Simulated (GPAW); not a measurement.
# Magnetic state of GdFe2Si2 from several starts

Does GdFe2Si2 prefer parallel or opposed moments, or none?

Method: PBE with U = 6 eV on Gd f; plane waves with GPAW's PAW setups, scalar-relativistic, in GPAW 26.7.0.

This is a report of a sequence of runs, with most program output left out.

**1. The structure**

The structure is tetragonal, space group I4/mmm (No. 139). The conventional cell has a = 3.901 Å, b = 3.901 Å, c = 9.899 Å, α = 90.00°, β = 90.00°, γ = 90.00°. Nearest to Gd lie 10 Si at 3.04 to 3.66 Å and 8 Fe at 3.15 Å. Nearest to Fe lie 4 Si at 2.28 Å and 4 Fe at 2.76 Å and 4 Gd at 3.15 Å. Si has 4 Fe at 2.28 Å and 5 Si at 2.58 to 3.64 Å and 5 Gd at 3.04 to 3.66 Å nearest. Farther neighbours are not listed.

The cell comes from a database of computed structures and need not be the stable phase.

**2. Start 1: ferro +++**

Parallel moments need no larger cell; this start tests for a ferromagnetic state only. A Hubbard U of customary size acts on the open shell; it was not fitted to this crystal.

The input, order1.py:

```python
import json
import numpy as np
from ase import Atoms
from ase.parallel import paropen, parprint
from gpaw import GPAW

atoms = Atoms(['Gd', 'Fe', 'Fe', 'Si', 'Si'],
    cell=[[-1.95043156, 1.95043156, 4.94954492],
         [1.95043156, -1.95043156, 4.94954492],
         [1.95043156, 1.95043156, -4.94954492]],
    scaled_positions=[[0.0, 0.0, 0.0],
         [0.25, 0.75, 0.5],
         [0.75, 0.25, 0.5],
         [0.36974007, 0.36974007, 0.0],
         [0.63025993, 0.63025993, 0.0]],
    pbc=True,
    magmoms=[7.0, 2.8, 2.8, 0.0, 0.0])
atoms.calc = GPAW(mode={'name': 'pw', 'ecut': 700},
    xc='PBE',
    kpts={'size': (12, 12, 12), 'gamma': True},
    occupations={'name': 'fermi-dirac', 'width': 0.05},
    convergence={'density': 1e-05, 'energy': 1e-05},
    maxiter=200,
    setups={'Gd': ':f,6.0'},
    symmetry={'tolerance': 1e-4},
    txt='order1.txt')
e = atoms.get_potential_energy(force_consistent=True)
res = {'free_energy': e, 'energy_sigma0': atoms.get_potential_energy(), 'fermi_energy': atoms.calc.get_fermi_level()}
res['moments'] = atoms.get_magnetic_moments().tolist()
res['total'] = atoms.get_magnetic_moment()
parprint('site moments (muB):', np.round(res['moments'], 3))
parprint(f"total moment: {res['total']:.3f} muB")
parprint(f'free energy: {e:.6f} eV')
atoms.calc.write('order1.gpw')
with paropen('results.json', 'w') as f:
    json.dump(res, f)
```

Started as:

```bash
OMP_NUM_THREADS=1 mpirun -n 4 gpaw python order1.py > order1.log
```

Wall time 9.4 min (4 MPI ranks of Arm Neoverse V1, shared host); peak memory 1.9 GiB.

Spin moment in the augmentation sphere by atom:

| atom | spin moment in the augmentation sphere (μB) |
| --- | --- |
| Gd1 | 6.97 |
| Fe2 | 0.55 |
| Fe3 | 0.55 |
| Si4 | -0.04 |
| Si5 | -0.04 |

Read from the output:

```
magnetization : 8.250 μB
final state   : ferromagnetic
```

After 19 cycles the largest moment stands at 6.97 μB.

**3. Start 2: antiferro q=(0,1/2,0) +--++-**

An opposed order shows whether the pairs that it reverses prefer unlike signs.

The cell is doubled to 10 atoms to hold this order. Its mesh is chosen so that both cells sample the same points.

The input, order2.py:

```python
import json
import numpy as np
from ase import Atoms
from ase.parallel import paropen, parprint
from gpaw import GPAW

atoms = Atoms(['Gd', 'Gd', 'Fe', 'Fe', 'Fe', 'Fe', 'Si', 'Si', 'Si', 'Si'],
    cell=[[-1.95043156, 1.95043156, 4.94954492],
         [3.90086312, -3.90086312, 9.89908983],
         [1.95043156, 1.95043156, -4.94954492]],
    scaled_positions=[[0.0, 0.0, 0.0],
         [0.0, 0.5, 0.0],
         [0.25, 0.375, 0.5],
         [0.25, 0.875, 0.5],
         [0.75, 0.125, 0.5],
         [0.75, 0.625, 0.5],
         [0.36974007, 0.18487004, 0.0],
         [0.36974007, 0.68487004, 0.0],
         [0.63025993, 0.31512996, 0.0],
         [0.63025993, 0.81512996, 0.0]],
    pbc=True,
    magmoms=[7.0, -7.0, -2.8, 2.8, 2.8, -2.8, 0.0, 0.0, 0.0, 0.0])
atoms.calc = GPAW(mode={'name': 'pw', 'ecut': 700},
    xc='PBE',
    kpts={'size': (12, 6, 12), 'gamma': True},
    occupations={'name': 'fermi-dirac', 'width': 0.05},
    convergence={'density': 1e-05, 'energy': 1e-05},
    maxiter=200,
    setups={'Gd': ':f,6.0'},
    symmetry={'tolerance': 1e-4},
    txt='order2.txt')
e = atoms.get_potential_energy(force_consistent=True)
res = {'free_energy': e, 'energy_sigma0': atoms.get_potential_energy(), 'fermi_energy': atoms.calc.get_fermi_level()}
res['moments'] = atoms.get_magnetic_moments().tolist()
res['total'] = atoms.get_magnetic_moment()
parprint('site moments (muB):', np.round(res['moments'], 3))
parprint(f"total moment: {res['total']:.3f} muB")
parprint(f'free energy: {e:.6f} eV')
atoms.calc.write('order2.gpw')
with paropen('results.json', 'w') as f:
    json.dump(res, f)
```

Started as:

```bash
OMP_NUM_THREADS=1 mpirun -n 4 gpaw python order2.py > order2.log
```

Run time: 60 min. Hardware: 4 MPI ranks; peak memory 7.7 GiB.

The run was cut off at its time limit.

It was cut off while still iterating. More time helps where the residual falls; where it has stalled, the mixing must change.

**4. Order 3, typed as no spin polarisation**

A run without seeds gives the energy of the state without moments.

The input, nospin.py:

```python
import json
import numpy as np
from ase import Atoms
from ase.parallel import paropen, parprint
from gpaw import GPAW

atoms = Atoms(['Gd', 'Fe', 'Fe', 'Si', 'Si'],
    cell=[[-1.95043156, 1.95043156, 4.94954492],
         [1.95043156, -1.95043156, 4.94954492],
         [1.95043156, 1.95043156, -4.94954492]],
    scaled_positions=[[0.0, 0.0, 0.0],
         [0.25, 0.75, 0.5],
         [0.75, 0.25, 0.5],
         [0.36974007, 0.36974007, 0.0],
         [0.63025993, 0.63025993, 0.0]],
    pbc=True)
atoms.calc = GPAW(mode={'name': 'pw', 'ecut': 700},
    xc='PBE',
    kpts={'size': (12, 12, 12), 'gamma': True},
    occupations={'name': 'fermi-dirac', 'width': 0.05},
    convergence={'density': 1e-05, 'energy': 1e-05},
    maxiter=200,
    setups={'Gd': ':f,6.0'},
    symmetry={'tolerance': 1e-4},
    txt='nospin.txt')
e = atoms.get_potential_energy(force_consistent=True)
res = {'free_energy': e, 'energy_sigma0': atoms.get_potential_energy(), 'fermi_energy': atoms.calc.get_fermi_level()}
parprint(f'free energy: {e:.6f} eV')
atoms.calc.write('nospin.gpw')
with paropen('results.json', 'w') as f:
    json.dump(res, f)
```

Started as:

```bash
OMP_NUM_THREADS=1 mpirun -n 4 gpaw python nospin.py > nospin.log
```

Run time: 14 min. Hardware: 4 MPI ranks; peak memory 1.4 GiB; 58 min of CPU time.

Read from the output:

```
final state : non-magnetic (no spin polarisation)
```

It lies 3886 meV a seeded atom over the first start.

**5. The states side by side**

These are free energies at a smearing of 0.05 eV, so its entropy term is in the differences. They are divided by the number of seeded atoms, so that cells of unlike size compare. Wavevectors q in the names are fractions of the reciprocal vectors of the first run's cell.

Orders:

| start | final state | typed order kept | energy over the lowest (meV a seeded atom) | largest site moment (μB) | net moment (μB a primitive cell) | mesh matched | CPU time (s) |
| --- | --- | --- | --- | --- | --- | --- | --- |
| ferro +++ | ferromagnetic | yes | 0 | 6.966 | 8.25 | yes | 2252 |
| no spin polarisation | non-magnetic | - | 3886 | 0 | 0 | yes | 3468 |

**6. Summary of results**

| Item | Value |
| --- | --- |
| lower run | with moments |
| largest site moment | 6.97 μB |
| next state | non-magnetic, 3886 meV a seeded atom higher |
| run without spin seeds, over the lowest | 3886 meV a seeded atom |

What this shows: No opposed order could be compared. The parallel start holds moments up to 6.97 μB. 1 start gave no converged result and is missing from the ranking; a lower order may hide there. Under a U a spinless open shell is left with part-filled orbitals, which the U penalises, so its energy is no clean measure of what the moments gain. No antiferromagnetic order was obtained, so the session says nothing on how the moments order. The f shell is half filled, so the spin-only picture is fair.

[Logs and program files are shortened in this print: banners, set-up blocks, solver, clock and traceback lines can be left out without a mark of their own.]

[Logs are printed without paths, hosts, clocks, repeated set-up lines and the standing remarks that a program may print on its own settings, such as how far it seeks lower states.]

[Hosts, paths, dates, database ids (printed as entryN), source tags and the programs' standing remarks are cut or masked in the printed files.]

[Where a cell is said to come from a database of computed structures, the database is the Materials Project.]
